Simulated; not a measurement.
## Rb_Mg in MgF2 (P4_2/mnm), charge +1

Aim: the structure, spin and electronic states of Rb_Mg in MgF2 (P4_2/mnm) with charge +1. The model is a cell of 72 host atoms with 1 Mg taken out and 1 Rb put in.

Main program and level: unnamed code; plane-wave PAW DFT, PBEsol; relaxation and single points of a defect supercell at fixed charge in a uniform background.

## 1. Starting point

The cell holds 72 atoms: 23 Mg, 48 F and 1 Rb. Cell: a = 9.279 Å, b = 9.279 Å, c = 9.191 Å, α = 90.0°, β = 90.0°, γ = 90.0°. It derives from MgF2 (space group P4_2/mnm). Nearest the centre at fractional (0.500, 0.500, 0.667): Rb68 at 0.00 Å, F15 at 1.99 Å, F71 at 1.99 Å, F28 at 2.00 Å, F54 at 2.00 Å, F34 at 2.00 Å, F48 at 2.00 Å, Mg62 at 3.06 Å. The cell carries charge +1.

The host's dielectric constants go in as inputs: (2.03, 2.03, 2.06) for the electrons alone, (5.73, 5.73, 4.84) with the ions, from a response run on this crystal (DFPT, PBEsol) at that run's own cell.

The cell's shortest repeat is 9.2 Å.

## 2. Relaxing the atoms, PBEsol

Random displacements of about 0.05 Å break the site symmetry at the start, so that the relaxation can reach a distorted minimum if there is one. Forces are taken at one point at (¼, ¼, ¼). The cell holds 1 electron fewer than the neutral one, with a uniform background that keeps it neutral on the whole.

qp1.relax/input.yaml

```yaml
crystal:
  lattice:
    - [9.27873723, 0.0, 0.0]
    - [0.0, 9.27873723, 0.0]
    - [0.0, 0.0, 9.19092355]
  atoms:
    - { symbol: Mg, position: [0.25, 0.25, 0.16666667] }
    - { symbol: Mg, position: [0.0, 0.0, 0.0] }
    - { symbol: F, position: [0.34826869, 0.34826869, 0.0] }
    - { symbol: F, position: [0.40173131, 0.09826869, 0.16666667] }
    - { symbol: F, position: [0.15173131, 0.15173131, 0.0] }
    - { symbol: F, position: [0.09826869, 0.40173131, 0.16666667] }
    - { symbol: Mg, position: [0.25, 0.25, 0.5] }
    - { symbol: Mg, position: [0.0, 0.0, 0.33333333] }
    - { symbol: F, position: [0.34826869, 0.34826869, 0.33333333] }
    - { symbol: F, position: [0.40173131, 0.09826869, 0.5] }
    - { symbol: F, position: [0.15173131, 0.15173131, 0.33333333] }
    - { symbol: F, position: [0.09826869, 0.40173131, 0.5] }
    - { symbol: Mg, position: [0.25, 0.25, 0.83333333] }
    - { symbol: Mg, position: [0.0, 0.0, 0.66666667] }
    - { symbol: F, position: [0.34826869, 0.34826869, 0.66666667] }
    - { symbol: F, position: [0.40173131, 0.09826869, 0.83333333] }
    - { symbol: F, position: [0.15173131, 0.15173131, 0.66666667] }
    - { symbol: F, position: [0.09826869, 0.40173131, 0.83333333] }
    - { symbol: Mg, position: [0.25, 0.75, 0.16666667] }
    - { symbol: Mg, position: [0.0, 0.5, 0.0] }
    - { symbol: F, position: [0.34826869, 0.84826869, 0.0] }
    - { symbol: F, position: [0.40173131, 0.59826869, 0.16666667] }
    - { symbol: F, position: [0.15173131, 0.65173131, 0.0] }
    - { symbol: F, position: [0.09826869, 0.90173131, 0.16666667] }
    - { symbol: Mg, position: [0.25, 0.75, 0.5] }
    - { symbol: Mg, position: [0.0, 0.5, 0.33333333] }
    - { symbol: F, position: [0.34826869, 0.84826869, 0.33333333] }
    - { symbol: F, position: [0.40173131, 0.59826869, 0.5] }
    - { symbol: F, position: [0.15173131, 0.65173131, 0.33333333] }
    - { symbol: F, position: [0.09826869, 0.90173131, 0.5] }
    - { symbol: Mg, position: [0.25, 0.75, 0.83333333] }
    - { symbol: Mg, position: [0.0, 0.5, 0.66666667] }
    - { symbol: F, position: [0.34826869, 0.84826869, 0.66666667] }
    - { symbol: F, position: [0.40173131, 0.59826869, 0.83333333] }
    - { symbol: F, position: [0.15173131, 0.65173131, 0.66666667] }
    - { symbol: F, position: [0.09826869, 0.90173131, 0.83333333] }
    - { symbol: Mg, position: [0.75, 0.25, 0.16666667] }
    - { symbol: Mg, position: [0.5, 0.0, 0.0] }
    - { symbol: F, position: [0.84826869, 0.34826869, 0.0] }
    - { symbol: F, position: [0.90173131, 0.09826869, 0.16666667] }
    - { symbol: F, position: [0.65173131, 0.15173131, 0.0] }
    - { symbol: F, position: [0.59826869, 0.40173131, 0.16666667] }
    - { symbol: Mg, position: [0.75, 0.25, 0.5] }
    - { symbol: Mg, position: [0.5, 0.0, 0.33333333] }
    - { symbol: F, position: [0.84826869, 0.34826869, 0.33333333] }
    - { symbol: F, position: [0.90173131, 0.09826869, 0.5] }
    - { symbol: F, position: [0.65173131, 0.15173131, 0.33333333] }
    - { symbol: F, position: [0.59826869, 0.40173131, 0.5] }
    - { symbol: Mg, position: [0.75, 0.25, 0.83333333] }
    - { symbol: Mg, position: [0.5, 0.0, 0.66666667] }
    - { symbol: F, position: [0.84826869, 0.34826869, 0.66666667] }
    - { symbol: F, position: [0.90173131, 0.09826869, 0.83333333] }
    - { symbol: F, position: [0.65173131, 0.15173131, 0.66666667] }
    - { symbol: F, position: [0.59826869, 0.40173131, 0.83333333] }
    - { symbol: Mg, position: [0.75, 0.75, 0.16666667] }
    - { symbol: Mg, position: [0.5, 0.5, 0.0] }
    - { symbol: F, position: [0.84826869, 0.84826869, 0.0] }
    - { symbol: F, position: [0.90173131, 0.59826869, 0.16666667] }
    - { symbol: F, position: [0.65173131, 0.65173131, 0.0] }
    - { symbol: F, position: [0.59826869, 0.90173131, 0.16666667] }
    - { symbol: Mg, position: [0.75, 0.75, 0.5] }
    - { symbol: Mg, position: [0.5, 0.5, 0.33333333] }
    - { symbol: F, position: [0.84826869, 0.84826869, 0.33333333] }
    - { symbol: F, position: [0.90173131, 0.59826869, 0.5] }
    - { symbol: F, position: [0.65173131, 0.65173131, 0.33333333] }
    - { symbol: F, position: [0.59826869, 0.90173131, 0.5] }
    - { symbol: Mg, position: [0.75, 0.75, 0.83333333] }
    - { symbol: Rb, position: [0.5, 0.5, 0.66666667] }
    - { symbol: F, position: [0.84826869, 0.84826869, 0.66666667] }
    - { symbol: F, position: [0.90173131, 0.59826869, 0.83333333] }
    - { symbol: F, position: [0.65173131, 0.65173131, 0.66666667] }
    - { symbol: F, position: [0.59826869, 0.90173131, 0.83333333] }
  host:
    repeats: [2, 2, 3]
    atoms:
      - { symbol: Mg, position: [0.5, 0.5, 0.5] }
      - { symbol: Mg, position: [0.0, 0.0, 0.0] }
      - { symbol: F, position: [0.69653738, 0.69653738, 0.0] }
      - { symbol: F, position: [0.80346262, 0.19653738, 0.5] }
      - { symbol: F, position: [0.30346262, 0.30346262, 0.0] }
      - { symbol: F, position: [0.19653738, 0.80346262, 0.5] }
total_charge: 1
basis:
  ecutwfc: 420
  xc_grid: 2
hamiltonian:
  xc: pbesol
  pseudopotentials: { kind: paw, paw: { folder: soft_1 }, xc_functional: pbe }
kpoints:
  mp_grid: { grid: [1, 1, 1], shift: [0.25, 0.25, 0.25] }
scf:
  occupations: { method: fixed }
  max_iter: 80
output:
  forces: true
  charged_corrections:
    epsilon: [2.03, 2.03, 2.06]
    static_epsilon: [5.73, 5.73, 4.84]
    defect_position: [0.5, 0.5, 0.666667]
relax:
  f_tol: 0.02
  max_steps: 80
  random_displacement: { amplitude: 0.05, seed: 861 }
checkpoint:
  write: "../qp1.relax.run"
  compress: false
  write_wavefunctions: true
  write_every: 100000
```

Started as:

```
dft run input.yaml --threads 4 --pin off --max-ram 15073MiB --backend cpu --events-out ev --progress --plain --runs-dir out
```

Numbers of over 12 decimals in the logs are rounded to 6 here.

The program printed:

```text
[... repeated set-up lines and file paths are left out, and long positions are rounded to six places ...]
Engine: dft, aarch64-unknown-linux-gnu
Pseudopotentials: kind: paw
Pseudopotential: Mg, paw, valence charge 10, recommended cutoff 420 eV (normal), soft_1/Mg.paw
Pseudopotential: F, paw, valence charge 7, recommended cutoff 420 eV (normal), soft_1/F.paw
Pseudopotential: Rb, paw, valence charge 9, recommended cutoff 420 eV (normal), soft_1/Rb.paw
Functional definition: PBEsol
  exchange = pbesol_x
  correlation = pbesol_c
Crystal: 72 atoms, lattice volume = 791.292 Å³
Basis set: ecut = 420 eV, 15483 PW (Γ), exchange–correlation on 128×128×128 points (8 copies of the dense FFT grid, shifted against one another)
Bands: 359, of which v1, the nominal top of the filled ones, is band 287 counted from 1 (286 counted from 0)
Symmetry: 1 space group operations
k-points: 1
Non-local potential: Mg, projectors of the file, l = 0: 3, l = 1: 2, l = 2: 1
Non-local potential: F, projectors of the file, l = 0: 2, l = 1: 2, l = 2: 1
Non-local potential: Rb, projectors of the file, l = 0: 3, l = 1: 2, l = 2: 2
PAW form: soft (Blöchl's): semilocal exchange-correlation on the pseudo side does not see the compensation charge
PAW frozen core: Mg, regenerated for the run's functional, and the local potential with it (the file was generated under x = pbe(κ = 0.804, μ = 0.219515), c = pbe(β = 0.066725))
PAW frozen core: F, regenerated for the run's functional, and the local potential with it (the file was generated under x = pbe(κ = 0.804, μ = 0.219515), c = pbe(β = 0.066725))
PAW frozen core: Rb, regenerated for the run's functional, and the local potential with it (the file was generated under x = pbe(κ = 0.804, μ = 0.219515), c = pbe(β = 0.066725))
PAW one-centre angular grid: Mg, 110 points (default); XC on 64 Gauss nodes
PAW one-centre angular grid: F, 110 points (default); XC on 64 Gauss nodes
PAW one-centre angular grid: Rb, 110 points (default); XC on 64 Gauss nodes
Initial density: superposition of atomic densities (chi_scale 0.1, normalization cell, long waves kept (reshape's long-wave potential 0.07 eV rms))
Initial wavefunctions: pseudopotential atomic-orbital guess
Functional: x = pbesol(κ = 0.804, μ = 0.123457), c = pbesol(β = 0.046)
SCF iter   1: F=—  HF=-85751.830600 eV  |F-HF|=—  |Δ(HF+E_count)|=         —  Δρ=1.19e-1  dr2=8.69e1  ethr=3.10e-3  ⟨swp⟩=5.0  Hψ=1061  notcnv=0  defer=70
preconditioner: auto → Resta (q_TF=auto, 2.586 Å⁻¹)  ε∞=3.0  [insulator: Δε(μ)=0.149 eV  Ē_g=18.280 eV  n_scr=250 (ndim 8)  ℏωp=26.0 eV  f_vac=0.002  ε∞_Penn≈3.0]
SCF iter   2: F=—  HF=-85730.328882 eV  |F-HF|=—  |Δ(HF+E_count)|=    2.15e1  Δρ=5.92e-2  dr2=2.31e1  ethr=3.10e-3  ⟨swp⟩=3.0  Hψ=654  notcnv=0  defer=70
SCF iter   3: F=—  HF=-85727.707577 eV  |F-HF|=—  |Δ(HF+E_count)|=    2.62e0  Δρ=4.89e-2  dr2=1.55e1  ethr=3.10e-3  ⟨swp⟩=2.0  Hψ=583  notcnv=0  defer=67
SCF iter   4: F=—  HF=-85728.140674 eV  |F-HF|=—  |Δ(HF+E_count)|=   4.33e-1  Δρ=4.66e-2  dr2=1.19e1  ethr=2.70e-3  ⟨swp⟩=3.0  Hψ=584  notcnv=0  defer=67
SCF iter   5: F=—  HF=-85725.753675 eV  |F-HF|=—  |Δ(HF+E_count)|=    2.39e0  Δρ=3.03e-2  dr2=5.57e0  ethr=2.07e-3  ⟨swp⟩=2.0  Hψ=579  notcnv=0  defer=70
SCF iter   6: F=—  HF=-85725.975502 eV  |F-HF|=—  |Δ(HF+E_count)|=   2.22e-1  Δρ=3.98e-2  dr2=1.01e1  ethr=9.70e-4  ⟨swp⟩=3.0  Hψ=580  notcnv=0  defer=70
SCF iter   7: F=—  HF=-85725.109379 eV  |F-HF|=—  |Δ(HF+E_count)|=   8.66e-1  Δρ=2.75e-2  dr2=4.49e0  ethr=9.70e-4  ⟨swp⟩=3.0  Hψ=487  notcnv=0  defer=70
SCF iter   8: F=—  HF=-85725.036701 eV  |F-HF|=—  |Δ(HF+E_count)|=   7.27e-2  Δρ=2.13e-2  dr2=2.88e0  ethr=7.83e-4  ⟨swp⟩=2.0  Hψ=387  notcnv=0  defer=70
SCF iter   9: F=—  HF=-85724.933173 eV  |F-HF|=—  |Δ(HF+E_count)|=   1.04e-1  Δρ=1.77e-2  dr2=1.93e0  ethr=5.02e-4  ⟨swp⟩=2.0  Hψ=293  notcnv=0  defer=67
SCF iter  10: F=—  HF=-85724.818269 eV  |F-HF|=—  |Δ(HF+E_count)|=   1.15e-1  Δρ=1.46e-2  dr2=1.36e0  ethr=3.37e-4  ⟨swp⟩=2.0  Hψ=293  notcnv=0  defer=70
[...]
SCF iter  71: F=—  HF=-85724.773085 eV  |F-HF|=—  |Δ(HF+E_count)|=   3.35e-4  Δρ=6.76e-3  dr2=2.49e-1  ethr=6.89e-6  ⟨swp⟩=1.0  Hψ=292  notcnv=0  defer=67
SCF iter  72: F=—  HF=-85724.774147 eV  |F-HF|=—  |Δ(HF+E_count)|=   1.06e-3  Δρ=1.42e-2  dr2=6.76e-1  ethr=6.89e-6  ⟨swp⟩=1.0  Hψ=292  notcnv=0  defer=67  recentre
SCF iter  73: F=—  HF=-85724.773080 eV  |F-HF|=—  |Δ(HF+E_count)|=   1.07e-3  Δρ=5.46e-3  dr2=1.42e-1  ethr=6.89e-6  ⟨swp⟩=1.0  Hψ=292  notcnv=0  defer=67
SCF iter  74: F=—  HF=-85724.773571 eV  |F-HF|=—  |Δ(HF+E_count)|=   4.91e-4  Δρ=1.02e-2  dr2=6.34e-1  ethr=6.89e-6  ⟨swp⟩=1.0  Hψ=292  notcnv=0  defer=67  recentre
SCF iter  75: F=—  HF=-85724.773586 eV  |F-HF|=—  |Δ(HF+E_count)|=   1.52e-5  Δρ=1.01e-2  dr2=6.18e-1  ethr=6.89e-6  ⟨swp⟩=1.0  Hψ=292  notcnv=0  defer=67
SCF iter  76: F=—  HF=-85724.773217 eV  |F-HF|=—  |Δ(HF+E_count)|=   3.70e-4  Δρ=7.33e-3  dr2=2.94e-1  ethr=6.89e-6  ⟨swp⟩=1.0  Hψ=292  notcnv=0  defer=67
SCF iter  77: F=—  HF=-85724.773681 eV  |F-HF|=—  |Δ(HF+E_count)|=   4.65e-4  Δρ=9.33e-3  dr2=5.16e-1  ethr=6.89e-6  ⟨swp⟩=1.0  Hψ=292  notcnv=0  defer=67
SCF iter  78: F=—  HF=-85724.775029 eV  |F-HF|=—  |Δ(HF+E_count)|=   1.35e-3  Δρ=6.77e-3  dr2=2.44e-1  ethr=6.89e-6  ⟨swp⟩=1.0  Hψ=655  notcnv=0
SCF iter  79: F=—  HF=-85724.775132 eV  |F-HF|=—  |Δ(HF+E_count)|=   1.03e-4  Δρ=9.14e-3  dr2=4.96e-1  ethr=6.89e-6  ⟨swp⟩=1.0  Hψ=655  notcnv=0
SCF iter  80: F=—  HF=-85724.780675 eV  |F-HF|=—  |Δ(HF+E_count)|=   5.54e-3  Δρ=2.11e-2  dr2=2.28e0  ethr=6.89e-6  ⟨swp⟩=1.0  Hψ=655  notcnv=0  recentre
Error: did not converge after 80 iterations: dr2 = 2.28e0 (threshold 1.00e-5), under the density mixer `msr1`, which `scf.mixing.algorithm: auto` chose by the deck's other keys (type `scf.mixing.algorithm: msr1` to keep it); [...]
```

It took 66 s on 4 threads of Arm Neoverse V1, shared host; peak memory 1.5 GiB.

Reading the cycles: dr2 is the Hartree energy of the density residual (eV), the measure of convergence; HF is the Harris–Foulkes estimate of the energy, which meets the free energy F at convergence.

Residual by cycle:

cycle, log10 residual and a bar from the least value:
```
        1        1.9 ##############################
        8        0.5 ##############
       15        0.7 ################
       23        0.0 #########
       30       -0.7 ##
       37       -0.6 ##
       44        0.4 #############
       51        0.1 ##########
       58       -0.8 
       66       -0.1 ########
       73       -0.8 
       80        0.4 #############
```

No converged result was reached; the numbers in the log don't describe the system.

After 80 cycles the residual stands at 2.3, against 0.20 at cycle 41 and a least value of 0.040. The cap of 80 cycles in the input ended the loop.

The program's message: “Error: did not converge after 80 iterations: dr2 = 2.28e0 (threshold 1.00e-5), under the density mixer `msr1`, which `scf.mixing.algorithm: auto` chose by the deck's other keys (type `scf.mixing.algor …”

(Continued in part 2 of 3.)

[Logs are printed without paths, hosts, clocks, repeated set-up lines and the standing remarks that a program may print on its own settings, such as how far it seeks lower states.]

[Hosts, paths, dates, database ids (printed as entryN), source tags and the programs' standing remarks are cut or masked in the printed files.]

[A defect's name tells the site on which it was built; relaxed atoms can leave that site.]

[For some hosts the program warned that the k-mesh of the response run may be too coarse for force constants and the static dielectric constant; such warnings are not shown here.]
